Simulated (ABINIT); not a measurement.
# AlP (F-43m): G0W0 with ABINIT, start to end, part 2 of 3

Aim: the G0W0 gap of AlP (F-43m) on PBE, step by step.

ABINIT 10.8.3; PBE and many-body steps on it, plane waves. Known limits of the many-body steps: not at the basis limit; coarse k mesh.

So far. Step 2 (Ground state): The gap is indirect, with the least direct gap 1.64 eV higher.

**3. Bands along the symmetry lines**

Level of this step: DFT, PBE, plane waves, norm-conserving pseudopotentials (ABINIT).

Levels along a band path, at the cheap level, show where the edges lie and whether the meshes to come will hold them.

File run.abi:

```
acell 3*1.0 Angstrom
rprim 
  -0.000000000000 2.736483713000 2.736483713000
  2.736483713000 -0.000000000000 2.736483713000
  2.736483713000 2.736483713000 -0.000000000000
ntypat 2
znucl 13 15
natom 2
typat 1 2
xred 
  0.000000000000 0.000000000000 0.000000000000
  0.750000000000 0.750000000000 0.750000000000
pp_dirpath "pseudos"
pseudos "Al.upf, P.upf"
ecut 18
iscf -2
irdden 1
kptopt 0
nkpt 50
kpt 
  0.00000000 0.00000000 0.00000000
  -0.06250000 -0.06250000 0.00000000
  -0.12500000 -0.12500000 0.00000000
  -0.18750000 -0.18750000 0.00000000
  -0.25000000 -0.25000000 0.00000000
  -0.31250000 -0.31250000 0.00000000
  -0.37500000 -0.37500000 0.00000000
  -0.43750000 -0.43750000 0.00000000
  -0.50000000 -0.50000000 0.00000000
  -0.48437500 -0.48437500 0.03125000
  -0.46875000 -0.46875000 0.06250000
  -0.45312500 -0.45312500 0.09375000
  -0.43750000 -0.43750000 0.12500000
  -0.42187500 -0.42187500 0.15625000
  -0.40625000 -0.40625000 0.18750000
  -0.39062500 -0.39062500 0.21875000
  -0.37500000 -0.37500000 0.25000000
  -0.37500000 0.00000000 0.37500000
  -0.32812500 0.00000000 0.32812500
  -0.28125000 0.00000000 0.28125000
  -0.23437500 0.00000000 0.23437500
  -0.18750000 0.00000000 0.18750000
  -0.14062500 0.00000000 0.14062500
  -0.09375000 0.00000000 0.09375000
  -0.04687500 0.00000000 0.04687500
  0.00000000 0.00000000 0.00000000
  0.00000000 0.00000000 0.06250000
  0.00000000 0.00000000 0.12500000
  0.00000000 0.00000000 0.18750000
  0.00000000 0.00000000 0.25000000
  0.00000000 0.00000000 0.31250000
  0.00000000 0.00000000 0.37500000
  0.00000000 0.00000000 0.43750000
  0.00000000 0.00000000 0.50000000
  -0.06250000 -0.03125000 0.46875000
  -0.12500000 -0.06250000 0.43750000
  -0.18750000 -0.09375000 0.40625000
  -0.25000000 -0.12500000 0.37500000
  -0.31250000 -0.15625000 0.34375000
  -0.37500000 -0.18750000 0.31250000
  -0.43750000 -0.21875000 0.28125000
  -0.50000000 -0.25000000 0.25000000
  -0.50000000 -0.28125000 0.21875000
  -0.50000000 -0.31250000 0.18750000
  -0.50000000 -0.34375000 0.15625000
  -0.50000000 -0.37500000 0.12500000
  -0.50000000 -0.40625000 0.09375000
  -0.50000000 -0.43750000 0.06250000
  -0.50000000 -0.46875000 0.03125000
  -0.50000000 -0.50000000 0.00000000
istwfk *1
nband 14
nbdbuf 5
tolwfr 1e-07
nstep 50
prtwf 0
prtvol 0
indata_prefix "in"
outdata_prefix "out"
tmpdata_prefix "tmp"
```

Launch:

```
> OMP_NUM_THREADS=1 mpirun -n 8 abinit run.abi > log
```

Numbers of over 12 decimals in the logs are rounded to 6 here.

The program printed:

```text
.Version 10.8.3 of ABINIT. v10.8.2 released Aug 2026.

 Symmetries : space group F-4 3 m (#216); Bravais cF (face-center cubic)
[... echo of the input left out ...]
== DATASET  1 ==================================================================
-   mpi_nproc: 8, omp_nthreads: 1 (-1 if OMP is not activated)

--- !DatasetInfo
iteration_state: {dtset: 1, }
dimensions: {natom: 2, nkpt: 50, mband: 14, nsppol: 1, nspinor: 1, nspden: 1, mpw: 1036, }
cutoff_energies: {ecut:  18.0, pawecutdg:  -1.0, }
electrons: {nelect:   8.00000000E+00, charge:   0.00000000E+00, occopt:   1.00000000E+00, tsmear:   1.00000000E-02, }

 Real(R)+Recip(G) space primitive vectors, cartesian coordinates (Bohr,Bohr^-1):
 R(1)=  0.0000000  5.1712048  5.1712048  G(1)= -0.0966893  0.0966893  0.0966893
 R(2)=  5.1712048  0.0000000  5.1712048  G(2)=  0.0966893 -0.0966893  0.0966893
 R(3)=  5.1712048  5.1712048  0.0000000  G(3)=  0.0966893  0.0966893 -0.0966893
 Unit cell volume ucvol=  2.7657008E+02 bohr^3
 Angles (23,13,12)=  6.00000000E+01  6.00000000E+01  6.00000000E+01 degrees

 getcut: wavevector=  0.0000  0.0000  0.0000  ngfft=  30  30  30
         ecut(hartree)=     18.000   => boxcut(ratio)=   2.15028

--- Pseudopotential description ------------------------------------------------
- Al Generated using ONCVPSP code by D. R. Hamann
- 13.00000   3.00000  171031                  znucl, zion, pspdat
12 -101130 2 -1 1876                          pspcod,pspxc,lmax,lloc,mmax
     nproj     2     2     2
  pspatm : epsatm=    4.08140545
         --- l  ekb(1:nproj) -->
             0    5.126667    0.728291
             1    7.287548    0.832437
             2   -2.770497   -0.637722
 pspatm: atomic psp has been read  and splines computed

- P Generated using ONCVPSP code by D. R. Hamann
- 15.00000   5.00000  171031                  znucl, zion, pspdat
12 -101130 2 -1 1298                          pspcod,pspxc,lmax,lloc,mmax
     nproj     2     2     2
  pspatm : epsatm=    8.05910421
         --- l  ekb(1:nproj) -->
[...]
pspatm: atomic psp has been read  and splines computed

--------------------------------------------------------------------------------

================================================================================
 prteigrs : about to open file out_EIG
 Non-SCF case, kpt    1 (  0.00000  0.00000  0.00000), residuals and eigenvalues=
  3.90E-08  5.22E-08  3.01E-08  5.20E-08  7.65E-08  4.82E-08  3.98E-08  5.57E-08
  5.70E-08  5.28E-08  2.31E-08  3.41E-08  4.63E-08  3.26E-07
 -2.8277E-01  1.3870E-01  1.3870E-01  1.3870E-01  2.5714E-01  3.0584E-01
  3.0584E-01  3.0584E-01  4.6234E-01  4.6234E-01  5.1520E-01  5.8840E-01
  5.8840E-01  5.8840E-01
 Non-SCF case, kpt    2 ( -0.06250 -0.06250  0.00000), residuals and eigenvalues=
  3.78E-08  1.49E-08  2.10E-08  4.69E-08  7.66E-08  9.74E-08  1.74E-08  4.99E-08
[...]
5.9274E-01  5.9995E-01
 Non-SCF case, kpt    3 ( -0.12500 -0.12500  0.00000), residuals and eigenvalues=
  2.95E-08  7.59E-08  8.67E-09  3.45E-08  1.29E-08  3.65E-08  2.32E-08  5.95E-08
[...]
6.0561E-01  6.2121E-01
[...]
Non-SCF case, kpt   49 ( -0.50000 -0.46875  0.03125), residuals and eigenvalues=
[...]
6.7153E-01  6.9701E-01
 Non-SCF case, kpt   50 ( -0.50000 -0.50000  0.00000), residuals and eigenvalues=
[...]
6.6673E-01  6.9215E-01

--- !ResultsGS
iteration_state: {dtset: 1, }
comment   : Summary of ground state results
lattice_vectors:
- [ -0.0000000,   5.1712048,   5.1712048, ]
- [  5.1712048,  -0.0000000,   5.1712048, ]
- [  5.1712048,   5.1712048,  -0.0000000, ]
lattice_lengths: [   7.31319,    7.31319,    7.31319, ]
lattice_angles: [ 60.000,  60.000,  60.000, ] # degrees, (23, 13, 12)
lattice_volume:   2.7657008E+02
convergence: {deltae:  0.000E+00, res2:  0.000E+00, residm:  9.994E-08, diffor:  0.000E+00, }
etotal    :  -9.28831606E+00
entropy   :   0.00000000E+00
fermie    :   1.38700352E-01
cartesian_stress_tensor: null
pressure_GPa: null
xred      :
- [  0.0000E+00,   0.0000E+00,   0.0000E+00, Al]
- [  7.5000E-01,   7.5000E-01,   7.5000E-01,  P]
cartesian_forces: null
force_length_stats: {min: null, max: null, mean: null, }

 Integrated electronic density in atomic spheres:
 ------------------------------------------------
 Atom  Sphere_radius  Integrated_density
[...]
================================================================================

 ----iterations are completed or convergence reached----

 Mean square residual over all n,k,spin=   52.533E-09; max=  99.945E-09
 reduced coordinates (array xred) for    2 atoms
       0.000000000000      0.000000000000      0.000000000000
       0.750000000000      0.750000000000      0.750000000000

 cartesian coordinates (angstrom) at end:
    1      0.000000     0.000000     0.000000
    2      4.104726     4.104726     4.104726
 length scales=  1.889726125908  1.889726125908  1.889726125908 bohr
              =  1.000000000000  1.000000000000  1.000000000000 angstroms
 prteigrs : about to open file out_EIG
 Eigenvalues (hartree) for nkpt=  50  k points:
 kpt#   1, nband= 14, wtk=  1.00000, kpt=  0.0000  0.0000  0.0000 (reduced coord)
[...]
kpt#   2, nband= 14, wtk=  1.00000, kpt= -0.0625 -0.0625  0.0000 (reduced coord)
[...]
kpt#   3, nband= 14, wtk=  1.00000, kpt= -0.1250 -0.1250  0.0000 (reduced coord)
[...]
kpt#  49, nband= 14, wtk=  1.00000, kpt= -0.5000 -0.4687  0.0313 (reduced coord)
  -0.19761   -0.05510    0.06024    0.06059    0.19989    0.23245    0.53294    0.54029
   0.55775    0.57783    0.59850    0.61663    0.67153    0.69701
 kpt#  50, nband= 14, wtk=  1.00000, kpt= -0.5000 -0.5000  0.0000 (reduced coord)
  -0.19768   -0.05551    0.06187    0.06187    0.19704    0.22954    0.54267    0.54267
   0.57828    0.58022    0.58022    0.60852    0.66673    0.69215

== END DATASET(S) ==============================================================
================================================================================

 -outvars: echo values of variables after computation  --------
            nband          14
             nkpt          50
          spgroup         216
 [... the other variables as echoed above ...]

 Calculation completed.
```

The job ended after 4.8 s (8 MPI ranks of Arm Neoverse N1, shared host; peak memory 0.43 GiB; 38 s of CPU time).

Numbers from this step:

```yaml
gap: 1.588 eV
k_of_the_valence_top: 0, 0, 0
k_of_the_conduction_bottom: -0.5, -0.5, 0
least_direct_gap: 3.223 eV
```

The gap is 1.588 eV, as in the run before at this level.

Electronic bands along the path, in eV, zero at the top of the highest filled band; v1 is the highest filled band, c1 the lowest empty one:

```csv
point,v4,v3,v2,v1,c1,c2,c3,c4
Γ,-11.47,0.00,0.00,0.00,3.22,4.55,4.55,4.55
halfway,-10.59,-2.89,-1.28,-1.28,2.86,4.07,7.05,7.05
X,-9.15,-5.28,-2.09,-2.09,1.59,2.47,10.99,10.99
halfway,-9.14,-5.20,-2.66,-2.00,1.96,3.20,9.91,10.24
U,-9.18,-5.00,-3.39,-1.72,2.44,5.10,8.42,8.69
jump to K,-9.18,-5.00,-3.39,-1.72,2.44,5.10,8.42,8.69
halfway,-10.51,-3.42,-1.93,-0.42,4.26,5.24,5.48,6.16
Γ,-11.47,0.00,0.00,0.00,3.22,4.55,4.55,4.55
halfway,-10.82,-3.16,-0.44,-0.44,3.29,5.13,5.13,6.88
L,-9.81,-5.50,-0.76,-0.76,2.78,4.81,4.81,8.25
halfway,-9.50,-5.14,-2.58,-1.47,3.94,4.52,6.86,7.67
W,-9.10,-4.90,-3.15,-2.79,4.32,5.90,6.14,6.35
halfway,-9.13,-5.12,-2.63,-2.49,2.66,3.58,8.61,8.98
X,-9.15,-5.28,-2.09,-2.09,1.59,2.47,10.99,10.99
```

The electronic bands as a text plot (rows in eV, shown from -8.0 to 7.1 only):

```
    6.8 |    +++            ++              +         ++++ +
    6.2 |    +             +  +++++        +         +   ++
    5.6 |  ++                 +++  ++               +    + +
    4.9 | +  +            +     ++++++  ++++++++++++   ++   +
    4.3 |++++ ++         +      +++++++++           ++++++++
    3.7 | ++++  ++      +   ++++     +  ++++        +++     ++
    3.0 |+    ++  +    +   +          ++    ++++++++          ++
    2.4 |       ++ ++++  ++                                  ++ +
    1.8 |         +++++++                                      ++
    1.1 |
    0.5 |
   -0.1 |**                     ************
   -0.7 |  ***                **   ***      *********
   -1.4 |  ** ****         ***   ****    **         ***
   -2.0 |    *    *********     *          *         * **      **
   -2.6 |     **       **     ** **                   *  ******
   -3.3 |                *****  *           *          ******
   -3.9 |       **            **             **
   -4.5 |         *         **                 *
   -5.2 |          *********                    * ***************
   -5.8 |                                        *
   -6.4 |
   -7.1 |
   -7.7 |
         Γ           X  U|K            Γ         L        W     X
```

**4. Empty states on the mesh, 4×4×4 mesh, 315 bands**

The sums over transitions need many empty states on a uniform mesh; this step solves for them.

File run.abi:

```
acell 3*1.0 Angstrom
rprim 
  -0.000000000000 2.736483713000 2.736483713000
  2.736483713000 -0.000000000000 2.736483713000
  2.736483713000 2.736483713000 -0.000000000000
ntypat 2
znucl 13 15
natom 2
typat 1 2
xred 
  0.000000000000 0.000000000000 0.000000000000
  0.750000000000 0.750000000000 0.750000000000
pp_dirpath "pseudos"
pseudos "Al.upf, P.upf"
ecut 18
ngkpt 4 4 4
nshiftk 1
shiftk 0 0 0
kptopt 1
chksymbreak 0
irdden 1
istwfk *1
nband 315
prtvol 0
optdriver 6
gwr_task "HDIAGO"
paral_kgb 0
occopt 1
indata_prefix "in"
outdata_prefix "out"
tmpdata_prefix "tmp"
```

The program printed:

```text
[banner, memory and clock lines left out]
.Version 10.8.3 of ABINIT. v10.8.2 released Aug 2026.

 Symmetries : space group F-4 3 m (#216); Bravais cF (face-center cubic)
[... echo of the input left out ...]
== DATASET  1 ==================================================================
-   mpi_nproc: 8, omp_nthreads: 1 (-1 if OMP is not activated)

--- !DatasetInfo
iteration_state: {dtset: 1, }
dimensions: {natom: 2, nkpt: 8, mband: 315, nsppol: 1, nspinor: 1, nspden: 1, mpw: 1036, }
cutoff_energies: {ecut:  18.0, pawecutdg:  -1.0, }
electrons: {nelect:   8.00000000E+00, charge:   0.00000000E+00, occopt:   1.00000000E+00, tsmear:   1.00000000E-02, }

.Using double precision arithmetic; gwpc =  8

- Reading GS density from: in_DEN

--- Pseudopotential description ------------------------------------------------
- Al Generated using ONCVPSP code by D. R. Hamann
- 13.00000   3.00000  171031                  znucl, zion, pspdat
12 -101130 2 -1 1876                          pspcod,pspxc,lmax,lloc,mmax
     nproj     2     2     2
  pspatm : epsatm=    4.08140545
         --- l  ekb(1:nproj) -->
             0    5.126667    0.728291
             1    7.287548    0.832437
             2   -2.770497   -0.637722
 pspatm: atomic psp has been read  and splines computed

- P Generated using ONCVPSP code by D. R. Hamann
- 15.00000   5.00000  171031                  znucl, zion, pspdat
12 -101130 2 -1 1298                          pspcod,pspxc,lmax,lloc,mmax
     nproj     2     2     2
  pspatm : epsatm=    8.05910421
         --- l  ekb(1:nproj) -->
             0    6.598722    1.052341
             1    3.369366    0.884600
             2   -3.154982   -0.827415
 pspatm: atomic psp has been read  and splines computed

   9.71240773E+01                                ecore*ucvol(ha*bohr**3)

 Total charge density [el/Bohr^3]
)     Maximum=    1.2301E-01  at reduced coord.    0.8000    0.8333    0.8333
)     Minimum=    1.5262E-03  at reduced coord.    0.0000    0.0000    0.0000
   Integrated=    8.0000E+00

 === KS gaps after direct diagonalization ===
 Indirect band gap semiconductor
 Fundamental gap:     1.587 (eV)
   VBM:     3.774 (eV) at k: [ 0.0000E+00,  0.0000E+00,  0.0000E+00]
   CBM:     5.362 (eV) at k: [ 5.0000E-01,  5.0000E-01,  0.0000E+00]
 Direct gap:         3.223 (eV) at k: [ 0.0000E+00,  0.0000E+00,  0.0000E+00]

== END DATASET(S) ==============================================================

 -outvars: echo values of variables after computation  --------
           etotal      0.0000000000E+00
            nband         315
             nkpt           8
          spgroup         216
 [... the other variables as echoed above ...]

 Calculation completed.
```

The job ended after 5.2 s (8 MPI ranks; peak memory 0.53 GiB; 41 s of CPU time).

Numbers from this step:

- gap: 1.587 eV
- k of the valence top: 0, 0, 0
- k of the conduction bottom: 0.5, 0.5, 0
- least direct gap: 3.223 eV
- k points computed: 8
- lowest point of the top converged band, above the valence top: 203.1023 eV

On this mesh the gap is 1.587 eV.

**5. Screening, 4×4×4 mesh, 307 bands, screening to 359.2 eV**

The RPA dielectric matrix is built and inverted for each q.

This step: RPA screening on PBE, plane waves, norm-conserving pseudopotentials.

run.abi, as its differences from that of step 4:

```diff
@@ -20,10 +20,11 @@
 chksymbreak 0
-irdden 1
 istwfk *1
-nband 315
-prtvol 0
-optdriver 6
-gwr_task "HDIAGO"
-paral_kgb 0
 occopt 1
+irdwfk 1
+optdriver 3
+nband 307
+ecuteps 13.2
+inclvkb 2
+awtr 1
+symchi 1
 indata_prefix "in"
```

The program printed:

```text
.Version 10.8.3 of ABINIT. v10.8.2 released Aug 2026.

 Symmetries : space group F-4 3 m (#216); Bravais cF (face-center cubic)
[... echo of the input left out ...]
== DATASET  1 ==================================================================
-   mpi_nproc: 8, omp_nthreads: 1 (-1 if OMP is not activated)

--- !DatasetInfo
iteration_state: {dtset: 1, }
dimensions: {natom: 2, nkpt: 8, mband: 307, nsppol: 1, nspinor: 1, nspden: 1, mpw: 1036, }
cutoff_energies: {ecut:  18.0, pawecutdg:  -1.0, }
electrons: {nelect:   8.00000000E+00, charge:   0.00000000E+00, occopt:   1.00000000E+00, tsmear:   1.00000000E-02, }

 SCREENING: Calculation of the susceptibility and dielectric matrices

 Based on a program developped by R.W. Godby, V. Olevano, G. Onida, and L. Reining.
 Incorporated in ABINIT by V. Olevano, G.-M. Rignanese, and M. Torrent.
.Using double precision arithmetic ; gwpc =  8

[... cell and pseudopotentials left out ...]
--------------------------------------------------------------------------------

 ==== K-mesh for the wavefunctions ====
 Number of points in the irreducible wedge :     8
[... list of points left out ...]
 Together with 24 symmetry operations and time-reversal symmetry
 yields    64 points in the full Brillouin Zone.

 ==== Q-mesh for the screening function ====
 Number of points in the irreducible wedge :     8
[... list of points left out ...]
 Together with 24 symmetry operations and time-reversal symmetry
 yields    64 points in the full Brillouin Zone.

 setmesh: FFT mesh size selected  =    25x   25x   25
          total number of points  =        15625

 vcoul_init : cutoff-mode = AUXILIARY_FUNCTION
 q-points for optical limit:   1
     1)      0.000010    0.000020    0.000030

- screening: taking advantage of time-reversal symmetry
- Maximum band index for partially occupied states nbvw = 4
- Remaining bands to be divided among processors   nbcw = 303
- Number of bands treated by each node ~37

 Number of electrons calculated from density =    8.0000; Expected =    8.0000
 average of density, n =  0.028926
 r_s =    2.0209
 omega_plasma =   16.4058 [eV]

 calculating chi0 at frequencies [eV] :
  1    0.000000E+00    0.000000E+00
  2    0.000000E+00    1.640582E+01

--------------------------------------------------------------------------------
  q-point number  1        q = ( 0.000000, 0.000000, 0.000000) [r.l.u.]
--------------------------------------------------------------------------------
[... chi0 elements left out ...]
 For q-point:  0.000010 0.000020 0.000030
  dielectric constant =  10.7344
  dielectric constant without local fields =  12.2239

  Average fulfillment of the sum rule on Im[epsilon] for q-point    1 :     94.68  [%]
[... wings left out ...]
  q-point number  2        q = ( 0.250000, 0.000000, 0.000000) [r.l.u.]
--------------------------------------------------------------------------------
[... chi0 elements left out ...]
  Average fulfillment of the sum rule on Im[epsilon] for q-point    2 :     94.97  [%]

 [... 6 further q-points ...]
```

Elapsed: 77 s, on 8 MPI ranks; peak memory 1.4 GiB.

This step gave:

```
ε∞ with local fields, on this mesh, along the program's q direction : 10.73
the same without local fields                                       : 12.22
plasma frequency                                                    : 16.41 eV
plane waves in the screening matrix                                 : 609
```

Local fields lower ε∞ by 12 %. On a Γ-centred mesh this coarse the value itself is usually too large, while a short band sum pulls it down.

(Part 2 of 3 ends here.)

[Paths, hosts, dates, memory and timing lines, banners, echoed tables and standing remarks are left out of the program output.]

[Logs are printed without paths, hosts, clocks, repeated set-up lines and the standing remarks that a program may print on its own settings, such as how far it seeks lower states.]

[Runs of the session that timed out or met a known fault of the program may be left out.]

[Hosts, paths, dates, database ids (printed as entryN), source tags and the programs' standing remarks are cut or masked in the printed files.]

[G0W0 gaps are taken among the corrected bands and points alone; a level outside them can change the order at an edge.]

[Where the unnamed code stands beside ABINIT at settings called matched, ABINIT's density can come from a denser mesh and the files from another edition; pairs whose starting gaps differed by over 0.03 eV were left out, so agreement reads better than it is.]
